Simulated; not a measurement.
# Preparing Li2S (Fm-3m) as a host crystal, part 2 of 2

Aim: the runs on the perfect crystal Li2S (Fm-3m) that a defect calculation needs first.

Plane-wave PAW DFT, PBE; relaxation of the host's cell and atoms; PAW set soft_1 (the session's first sound run).

So far: Starting point; Host cell relaxation; Defect free supercell relaxed in its symmetry.

## (4) Defect free supercell relaxed from displaced atoms

This step: plane-wave PAW DFT, PBE; relaxation of the defect-free supercell from random displacements, a test of the host's stability; PAW set soft_1.

pristine.rattled/input.yaml

```yaml
crystal:
  lattice:
    - [-5.7057248547, 5.7057248547, 5.7057248547]
    - [5.7057248547, -5.7057248547, 5.7057248547]
    - [5.7057248547, 5.7057248547, -5.7057248547]
  atoms:
    - { symbol: Li, position: [0.0, 0.0, 0.25] }
    - { symbol: Li, position: [0.0, 0.25, 0.0] }
    - { symbol: Li, position: [0.0, 0.5, 0.75] }
    - { symbol: Li, position: [0.0, 0.75, 0.5] }
    - { symbol: Li, position: [0.25, 0.0, 0.0] }
    - { symbol: Li, position: [0.25, 0.25, 0.75] }
    - { symbol: Li, position: [0.25, 0.5, 0.5] }
    - { symbol: Li, position: [0.25, 0.75, 0.25] }
    - { symbol: Li, position: [0.5, 0.0, 0.75] }
    - { symbol: Li, position: [0.5, 0.25, 0.5] }
    - { symbol: Li, position: [0.5, 0.5, 0.25] }
    - { symbol: Li, position: [0.5, 0.75, 0.0] }
    - { symbol: Li, position: [0.75, 0.0, 0.5] }
    - { symbol: Li, position: [0.75, 0.25, 0.25] }
    - { symbol: Li, position: [0.75, 0.5, 0.0] }
    - { symbol: Li, position: [0.75, 0.75, 0.75] }
    - { symbol: Li, position: [0.0, 0.0, 0.75] }
    - { symbol: Li, position: [0.0, 0.25, 0.5] }
    - { symbol: Li, position: [0.0, 0.5, 0.25] }
    - { symbol: Li, position: [0.0, 0.75, 0.0] }
    - { symbol: Li, position: [0.25, 0.0, 0.5] }
    - { symbol: Li, position: [0.25, 0.25, 0.25] }
    - { symbol: Li, position: [0.25, 0.5, 0.0] }
    - { symbol: Li, position: [0.25, 0.75, 0.75] }
    - { symbol: Li, position: [0.5, 0.0, 0.25] }
    - { symbol: Li, position: [0.5, 0.25, 0.0] }
    - { symbol: Li, position: [0.5, 0.5, 0.75] }
    - { symbol: Li, position: [0.5, 0.75, 0.5] }
    - { symbol: Li, position: [0.75, 0.0, 0.0] }
    - { symbol: Li, position: [0.75, 0.25, 0.75] }
    - { symbol: Li, position: [0.75, 0.5, 0.5] }
    - { symbol: Li, position: [0.75, 0.75, 0.25] }
    - { symbol: S, position: [0.0, 0.0, 0.0] }
    - { symbol: S, position: [0.0, 0.25, 0.75] }
    - { symbol: S, position: [0.0, 0.5, 0.5] }
    - { symbol: S, position: [0.0, 0.75, 0.25] }
    - { symbol: S, position: [0.25, 0.0, 0.75] }
    - { symbol: S, position: [0.25, 0.25, 0.5] }
    - { symbol: S, position: [0.25, 0.5, 0.25] }
    - { symbol: S, position: [0.25, 0.75, 0.0] }
    - { symbol: S, position: [0.5, 0.0, 0.5] }
    - { symbol: S, position: [0.5, 0.25, 0.25] }
    - { symbol: S, position: [0.5, 0.5, 0.0] }
    - { symbol: S, position: [0.5, 0.75, 0.75] }
    - { symbol: S, position: [0.75, 0.0, 0.25] }
    - { symbol: S, position: [0.75, 0.25, 0.0] }
    - { symbol: S, position: [0.75, 0.5, 0.75] }
    - { symbol: S, position: [0.75, 0.75, 0.5] }
basis:
  ecutwfc: 420
  xc_grid: 2
hamiltonian:
  xc: pbe
  pseudopotentials: { kind: paw, paw: { folder: soft_1 } }
kpoints:
  mp_grid: { grid: [1, 1, 1] }
scf:
  occupations: { method: fermi_dirac, width: 0.01 }
  max_iter: 100
  lower_state_search: "off"
output:
  forces: true
relax:
  f_tol: 0.015
  max_steps: 120
  random_displacement: { amplitude: 0.06, seed: 4443 }
checkpoint:
  write: "../pristine.rattled.run"
  compress: false
  write_wavefunctions: false
  write_every: 100000
```

The run is started by

```console
dft run input.yaml --threads 4 --pin off --max-ram 17899MiB --backend cpu --events-out ev --progress --plain --runs-dir out
```

Numbers of over 12 decimals in the logs are rounded to 6 here.

The log of the run:

```text
[...]
Crystal: 48 atoms, lattice volume = 743.006 Å³
Basis set: ecut = 420 eV, 14579 PW (Γ), exchange–correlation on 144×144×144 points (8 copies of the dense FFT grid, shifted against one another)
Bands: 144, of which v1, the nominal top of the filled ones, is band 96 counted from 1 (95 counted from 0)
Symmetry: 1 space group operations
k-points: 1
[...]
SCF iter   1: F=—  HF=-21047.829721 eV  |F-HF|=—  |Δ(HF+E_count)|=         —  Δρ=2.60e-2  dr2=5.23e0  ethr=3.10e-3  ⟨swp⟩=9.0  Hψ=819  notcnv=0  defer=19
[...]
SCF iter   7: F=-21047.080840 eV  HF=-21047.080840 eV  |F-HF|=1.01e-7  |Δ(HF+E_count)|=   1.43e-5  Δρ=6.83e-6  dr2=5.17e-7  ethr=2.93e-9  ⟨swp⟩=5.0  Hψ=378  notcnv=0
SCF 1 converged in 7 iterations: F = -21047.080840 eV  dr2 = 5.17e-7
[...]
relax step   1: F+E_penalty+E_count = -21047.08083990 eV  Δ(F+E_penalty+E_count) = +0.000e0 eV  max|allowed force component| = 3.907e-1 eV/Å  Δτ_max = 0.0000 Å  (7 SCF iters, dr2 threshold 5.63e-6 eV, accepted)
[...]
relax step   2: F+E_penalty+E_count = -21047.34199090 eV  Δ(F+E_penalty+E_count) = -2.612e-1 eV  max|allowed force component| = 1.680e-1 eV/Å  Δτ_max = 0.1073 Å  (5 SCF iters, dr2 threshold 9.54e-6 eV, accepted)
relax step   3: F+E_penalty+E_count = -21047.40509077 eV  Δ(F+E_penalty+E_count) = -6.310e-2 eV  max|allowed force component| = 6.022e-3 eV/Å  Δτ_max = 0.0615 Å  (6 SCF iters, dr2 threshold 1.76e-6 eV, accepted)
[...]
SCF iter   3: F=-21047.405091 eV  HF=-21047.405091 eV  |F-HF|=6.08e-9  |Δ(HF+E_count)|=   1.94e-9  Δρ=7.16e-7  dr2=4.19e-9  ethr=5.21e-11  ⟨swp⟩=4.0  Hψ=371  notcnv=0
SCF 4 converged in 3 iterations: F = -21047.405091 eV  dr2 = 4.19e-9
relax step   4: F+E_penalty+E_count = -21047.40509116 eV  Δ(F+E_penalty+E_count) = -3.820e-7 eV  max|allowed force component| = 6.113e-3 eV/Å  Δτ_max = 0.0000 Å  (3 SCF iters, accepted)
SCF converged after 3 iterations
Free energy (F): -21047.405091 eV
[...]
Internal energy: -21047.405091 eV  (E = F + TS)
E sigma→0 (E₀):  -21047.405091 eV
Fermi energy:    4.018664 eV
[...]
--- Forces (eV/Å), atoms counted from 1 ---
  atom   1  Li     0.00069100     0.00129711    -0.00274096
  atom   2  Li     0.00067663    -0.00129171    -0.00336643
  atom   3  Li    -0.00016695     0.00267063     0.00086226
  atom   4  Li    -0.00007475     0.00165207     0.00163280
  atom   5  Li     0.00137630    -0.00166720     0.00227505
  atom   6  Li     0.00143841    -0.00097962     0.00028464
  atom   7  Li    -0.00001855     0.00241215     0.00185727
  atom   8  Li    -0.00175871    -0.00101091    -0.00020941
  atom   9  Li     0.00006432     0.00067500     0.00083805
  atom  10  Li     0.00280560    -0.00362436     0.00119559
  atom  11  Li     0.00115158     0.00086522    -0.00314764
  atom  12  Li     0.00161496    -0.00057428    -0.00221001
  atom  13  Li    -0.00022764    -0.00206337     0.00207995
  atom  14  Li    -0.00013855     0.00219814     0.00071433
  atom  15  Li    -0.00035054    -0.00121714     0.00034946
  atom  16  Li    -0.00114607    -0.00161939    -0.00307539
  atom  17  Li     0.00100401    -0.00185682    -0.00067474
  atom  18  Li    -0.00293852     0.00285006    -0.00020199
  atom  19  Li     0.00181017     0.00208987     0.00165585
  atom  20  Li    -0.00253830    -0.00124732     0.00153661
  atom  21  Li     0.00065071    -0.00113837     0.00074079
  atom  22  Li    -0.00159188    -0.00187170    -0.00534158
  atom  23  Li     0.00119177    -0.00084193    -0.00148502
  atom  24  Li    -0.00034405     0.00001633     0.00018901
  atom  25  Li     0.00153331     0.00035362     0.00215835
  atom  26  Li     0.00257593     0.00298003     0.00319383
  atom  27  Li     0.00229102     0.00323000     0.00168664
  atom  28  Li    -0.00112024     0.00029764    -0.00156856
  atom  29  Li    -0.00112861    -0.00002091    -0.00221663
  atom  30  Li     0.00062848    -0.00250547    -0.00283354
  atom  31  Li    -0.00063674     0.00006464     0.00611256
  atom  32  Li    -0.00022918     0.00125154    -0.00073463
  atom  33  S     -0.00095363     0.00008628    -0.00292229
  atom  34  S     -0.00030970    -0.00067868    -0.00039827
  atom  35  S     -0.00238954     0.00270255     0.00114666
  atom  36  S     -0.00102349    -0.00183441     0.00037767
  atom  37  S      0.00047569     0.00008110     0.00277018
  atom  38  S     -0.00024999    -0.00043745     0.00013991
  atom  39  S     -0.00170362    -0.00088621    -0.00100077
  atom  40  S      0.00023906     0.00011211     0.00141592
  atom  41  S     -0.00171204    -0.00010593    -0.00154345
  atom  42  S      0.00201059     0.00035139     0.00076162
  atom  43  S      0.00152052    -0.00054890     0.00014470
  atom  44  S     -0.00070613     0.00184407    -0.00108913
  atom  45  S     -0.00018617    -0.00080258     0.00254172
  atom  46  S     -0.00087397    -0.00049914    -0.00189292
  atom  47  S     -0.00174093    -0.00062608    -0.00007612
  atom  48  S      0.00051386    -0.00013069     0.00006578
  max |Σ_I F_I| component: 5.45e-6 eV/Å
--- Relaxed structure (4 steps of the walk, 4 accepted, 0 SCFs on fresh bases) ---
  F+E_penalty+E_count = -21047.40509116 eV   max|allowed force component| = 6.113e-3 eV/Å
  atoms:
    - { symbol: Li, position: [0.000145, 0.000605, 0.249901] }
    - { symbol: Li, position: [0.000358, 0.250609, -4.543253416811055e-7] }
    - { symbol: Li, position: [-0.000146, 0.500427, 0.749852] }
    - { symbol: Li, position: [-0.000270, 0.750197, 0.499776] }
    - { symbol: Li, position: [0.249955, 0.000156, -7.080827713547289e-5] }
    - { symbol: Li, position: [0.249980, 0.250267, 0.749756] }
    - { symbol: Li, position: [0.249758, 0.500366, 0.499766] }
    - { symbol: Li, position: [0.250065, 0.750447, 0.250039] }
    - { symbol: Li, position: [0.499976, 0.000357, 0.749870] }
    - { symbol: Li, position: [0.500068, 0.250131, 0.499945] }
    - { symbol: Li, position: [0.500176, 0.500472, 0.249748] }
    - { symbol: Li, position: [0.500141, 0.750402, -0.000246] }
    - { symbol: Li, position: [0.750094, 0.000346, 0.500026] }
    - { symbol: Li, position: [0.749776, 0.250322, 0.249742] }
    - { symbol: Li, position: [0.749962, 0.500363, -6.684662090807036e-5] }
    - { symbol: Li, position: [0.750254, 0.750636, 0.750104] }
    - { symbol: Li, position: [0.000154, 0.000398, 0.749959] }
    - { symbol: Li, position: [-0.000157, 0.250501, 0.499868] }
    - { symbol: Li, position: [-0.000147, 0.500275, 0.249743] }
    - { symbol: Li, position: [1.1169511820730005e-5, 0.750449, 0.000126] }
    - { symbol: Li, position: [0.249959, 0.000287, 0.499910] }
    - { symbol: Li, position: [0.250454, 0.250779, 0.250119] }
    - { symbol: Li, position: [0.250176, 0.500462, -0.000145] }
    - { symbol: Li, position: [0.249914, 0.750290, 0.749842] }
    - { symbol: Li, position: [0.499936, 0.000138, 0.249810] }
    - { symbol: Li, position: [0.499697, 0.250073, -0.000407] }
    - { symbol: Li, position: [0.499805, 0.500249, 0.749570] }
    - { symbol: Li, position: [0.500109, 0.750462, 0.499962] }
    - { symbol: Li, position: [0.750179, 0.000616, -4.758276433175501e-5] }
    - { symbol: Li, position: [0.750303, 0.250512, 0.750064] }
    - { symbol: Li, position: [0.749607, 0.500128, 0.499903] }
    - { symbol: Li, position: [0.750024, 0.750485, 0.249837] }
    - { symbol: S, position: [0.000199, 0.000592, 9.75981584866613e-6] }
    - { symbol: S, position: [0.000111, 0.250433, 0.749918] }
    - { symbol: S, position: [-0.000245, 0.500338, 0.499809] }
    - { symbol: S, position: [3.0956043238883346e-5, 0.750434, 0.249979] }
    - { symbol: S, position: [0.249886, 0.000201, 0.749821] }
    - { symbol: S, position: [0.249990, 0.250396, 0.499861] }
    - { symbol: S, position: [0.250147, 0.500550, 0.249981] }
    - { symbol: S, position: [0.249960, 0.750281, -0.000119] }
    - { symbol: S, position: [0.500116, 0.000471, 0.500002] }
    - { symbol: S, position: [0.499936, 0.250235, 0.249790] }
    - { symbol: S, position: [0.500014, 0.500300, -0.000234] }
    - { symbol: S, position: [0.500001, 0.750447, 0.749853] }
    - { symbol: S, position: [0.749976, 0.000351, 0.249882] }
    - { symbol: S, position: [0.750064, 0.250433, -0.000114] }
    - { symbol: S, position: [0.750000, 0.500450, 0.749998] }
    - { symbol: S, position: [0.749993, 0.750357, 0.499898] }
```

Run time: 4.8 s. Hardware: 4 threads of Intel Xeon Platinum 8488C (Sapphire Rapids), shared host; peak memory 0.79 GiB.

The steps of the relaxation:

```
step  energy less that of the first step (eV)  largest force component (eV/Å)
   1                                   0.0000                          0.3907
   2                                  -0.2612                          0.1680
   3                                  -0.3243                          0.0060
   4                                  -0.3243                          0.0061
```

The relaxation ends 6.8 meV an atom lower than the displaced start, with a largest force component of 0.0061 eV/Å.

## (5) Host on a dense mesh

This step: plane-wave PAW DFT, PBE; single point of the defect-free host, a test of the k-point sampling; PAW set soft_1.

System of this step: Li2S (Fm-3m). Symmetry: Fm-3m, No. 225, cubic system. Conventional cell: a = 5.706 Å, b = 5.706 Å, c = 5.706 Å, α = 90.00°, β = 90.00°, γ = 90.00°. Li has 4 S at 2.47 Å nearest. Nearest to S lie 8 Li at 2.47 Å. Farther neighbours and most contacts between anions are not listed.

dense/input.yaml

```yaml
crystal:
  lattice:
    - [0.0, 2.8528624274, 2.8528624274]
    - [2.8528624274, 0.0, 2.8528624274]
    - [2.8528624274, 2.8528624274, 0.0]
  atoms:
    - { symbol: Li, position: [0.75, 0.75, 0.75] }
    - { symbol: Li, position: [0.25, 0.25, 0.25] }
    - { symbol: S, position: [0.0, 0.0, 0.0] }
basis:
  ecutwfc: 420
  xc_grid: 2
hamiltonian:
  xc: pbe
  pseudopotentials: { kind: paw, paw: { folder: soft_1 } }
kpoints:
  mp_grid: { grid: [8, 8, 8] }
scf:
  occupations: { method: fermi_dirac, width: 0.01 }
  max_iter: 100
  lower_state_search: "off"
checkpoint:
  write: "../dense.run"
  compress: false
  write_wavefunctions: false
  write_every: 100000
```

The log of the run:

```text
[...]
Crystal: 3 atoms, lattice volume = 46.438 Å³
Basis set: ecut = 420 eV, 893 PW (Γ), exchange–correlation on 54×54×54 points (8 copies of the dense FFT grid, shifted against one another)
Bands: 10, of which v1, the nominal top of the filled ones, is band 6 counted from 1 (5 counted from 0)
Symmetry: 48 space group operations
[...]
k-points: 29 of 512
[...]
SCF iter   1: F=—  HF=-1315.549489 eV  |F-HF|=—  |Δ(HF+E_count)|=         —  Δρ=2.56e-2  dr2=3.00e-1  ethr=3.10e-3  ⟨swp⟩=6.0  Hψ=2238  notcnv=0
[...]
SCF iter   7: F=-1315.507009 eV  HF=-1315.507009 eV  |F-HF|=4.31e-10  |Δ(HF+E_count)|=   1.34e-7  Δρ=1.81e-6  dr2=1.76e-9  ethr=8.33e-10  ⟨swp⟩=3.0  Hψ=683  notcnv=0
SCF 1 converged in 7 iterations: F = -1315.507009 eV  dr2 = 1.76e-9
[...]
SCF converged after 7 iterations
Free energy (F): -1315.507009 eV
[...]
Internal energy: -1315.507009 eV  (E = F + TS)
E sigma→0 (E₀):  -1315.507009 eV
Fermi energy:    3.994325 eV
[...]
```

The job ended after 0.26 s (4 threads; peak memory 0.33 GiB; 0.69 s of CPU time).

In the SCF lines HF is the Harris–Foulkes energy and dr2 the Hartree energy of the density residual, in eV; the loop may stop once dr2 is under the threshold and the program's other checks hold. Hψ counts applications of the Hamiltonian.

## (6) Defect free supercell at the zone centre

The supercell is run at the zone centre, to see how far that sampling misses the dense mesh.

System of this step: Li2S (Fm-3m). The cell holds 48 atoms: 32 Li and 16 S. Cell: a = 9.883 Å, b = 9.883 Å, c = 9.883 Å, α = 109.5°, β = 109.5°, γ = 109.5°.

pristine.sampling_gamma/input.yaml, as its differences from pristine.rattled/input.yaml of step 4:

```diff
@@ -66,10 +66,4 @@
   lower_state_search: "off"
-output:
-  forces: true
-relax:
-  f_tol: 0.015
-  max_steps: 120
-  random_displacement: { amplitude: 0.06, seed: 4443 }
 checkpoint:
-  write: "../pristine.rattled.run"
+  write: "../pristine.sampling_gamma.run"
   compress: false
```

The log of the run:

```text
[...]
Crystal: 48 atoms, lattice volume = 743.006 Å³
Basis set: ecut = 420 eV, 14579 PW (Γ), exchange–correlation on 144×144×144 points (8 copies of the dense FFT grid, shifted against one another)
Bands: 144, of which v1, the nominal top of the filled ones, is band 96 counted from 1 (95 counted from 0)
Symmetry: 768 space group operations
[...]
k-points: 1
[...]
SCF iter   1: F=—  HF=-21048.079180 eV  |F-HF|=—  |Δ(HF+E_count)|=         —  Δρ=2.59e-2  dr2=5.06e0  ethr=3.10e-3  ⟨swp⟩=6.0  Hψ=627  notcnv=0  defer=14
[...]
SCF iter   4: F=—  HF=-21047.403371 eV  |F-HF|=—  |Δ(HF+E_count)|=   4.20e-2  Δρ=3.80e-4  dr2=1.24e-3  ethr=1.50e-5  ⟨swp⟩=3.0  Hψ=172  notcnv=0  defer=11
automatic band count: iteration 4 solves 111 bands in place of 144: the levels show a gap, and the empty bands left out lie too high to hold charge; the band table lists the bands solved (type scf.n_extra_bands for more)
SCF iter   5: F=—  HF=-21047.404629 eV  |F-HF|=—  |Δ(HF+E_count)|=   1.26e-3  Δρ=8.98e-5  dr2=3.91e-5  ethr=6.44e-7  ⟨swp⟩=2.0  Hψ=167  notcnv=0  defer=11
[...]
SCF iter   7: F=-21047.405215 eV  HF=-21047.405214 eV  |F-HF|=1.31e-7  |Δ(HF+E_count)|=   1.55e-5  Δρ=2.71e-6  dr2=4.97e-8  ethr=5.21e-11  ⟨swp⟩=2.0  Hψ=338  notcnv=0
SCF 1 converged in 7 iterations: F = -21047.405215 eV  dr2 = 4.97e-8
[...]
SCF converged after 7 iterations
Free energy (F): -21047.405215 eV
[...]
Internal energy: -21047.405215 eV  (E = F + TS)
E sigma→0 (E₀):  -21047.405215 eV
Fermi energy:    4.018618 eV
[...]
```

The job ended after 1.2 s (4 threads; peak memory 0.77 GiB).

## (7) Defect free supercell at the quarter point

The supercell is run at one point off the zone centre, to see how far that sampling misses the dense mesh.

pristine.sampling_quarter/input.yaml, as its differences from pristine.sampling_gamma/input.yaml of step 6:

```diff
@@ -61,3 +61,3 @@
 kpoints:
-  mp_grid: { grid: [1, 1, 1] }
+  mp_grid: { grid: [1, 1, 1], shift: [0.25, 0.25, 0.25] }
 scf:
@@ -67,3 +67,3 @@
 checkpoint:
-  write: "../pristine.sampling_gamma.run"
+  write: "../pristine.sampling_quarter.run"
   compress: false
```

The log of the run:

```text
[...]
Crystal: 48 atoms, lattice volume = 743.006 Å³
Basis set: ecut = 420 eV, 14579 PW (Γ), exchange–correlation on 144×144×144 points (8 copies of the dense FFT grid, shifted against one another)
Bands: 144, of which v1, the nominal top of the filled ones, is band 96 counted from 1 (95 counted from 0)
Symmetry: 768 space group operations
[...]
k-points: 1
[...]
SCF iter   1: F=—  HF=-21048.674533 eV  |F-HF|=—  |Δ(HF+E_count)|=         —  Δρ=2.57e-2  dr2=4.88e0  ethr=3.10e-3  ⟨swp⟩=14.0  Hψ=1017  notcnv=0
[...]
SCF iter   8: F=-21047.982354 eV  HF=-21047.982353 eV  |F-HF|=3.54e-9  |Δ(HF+E_count)|=   2.21e-7  Δρ=4.39e-7  dr2=7.94e-10  ethr=2.98e-11  ⟨swp⟩=1.0  Hψ=299  notcnv=0
SCF 1 converged in 8 iterations: F = -21047.982354 eV  dr2 = 7.94e-10
[...]
SCF converged after 8 iterations
Free energy (F): -21047.982354 eV
[...]
Internal energy: -21047.982354 eV  (E = F + TS)
E sigma→0 (E₀):  -21047.982354 eV
Fermi energy:    4.631257 eV
[...]
```

Wall time 2 s (4 threads); peak memory 1.1 GiB; 6.9 s of CPU time.

## (8) Summary of results

| Item | Value |
| --- | --- |
| primitive cell vectors, lengths | 4.035, 4.035, 4.035 Å |
| supercell relaxed in its symmetry less the displaced and relaxed one | 0.000 eV |
| energy an atom at the zone centre alone less that on the dense mesh | 0.015 eV |
| energy an atom at one point at (¼, ¼, ¼) less that on the dense mesh | 0.003 eV |

Step 2: The cell grew by 1.9 % in volume. Step 4: The energy fell by 0.324 eV from the randomly displaced start; the atoms end within 0.005 Å of the sites as typed, once the mean shift is taken out. The displaced cell ends within 0.01 eV of the symmetric one relaxed in its symmetry, so no lower structure shows in this supercell. All at zero temperature.

[Logs are printed without paths, hosts, clocks, repeated set-up lines and the standing remarks that a program may print on its own settings, such as how far it seeks lower states.]

[Hosts, paths, dates, database ids (printed as entryN), source tags and the programs' standing remarks are cut or masked in the printed files.]

[Runs of the host that timed out are not shown.]

[For some hosts the program warned that the k-mesh of the response run may be too coarse for force constants and the static dielectric constant; such warnings are not always shown.]
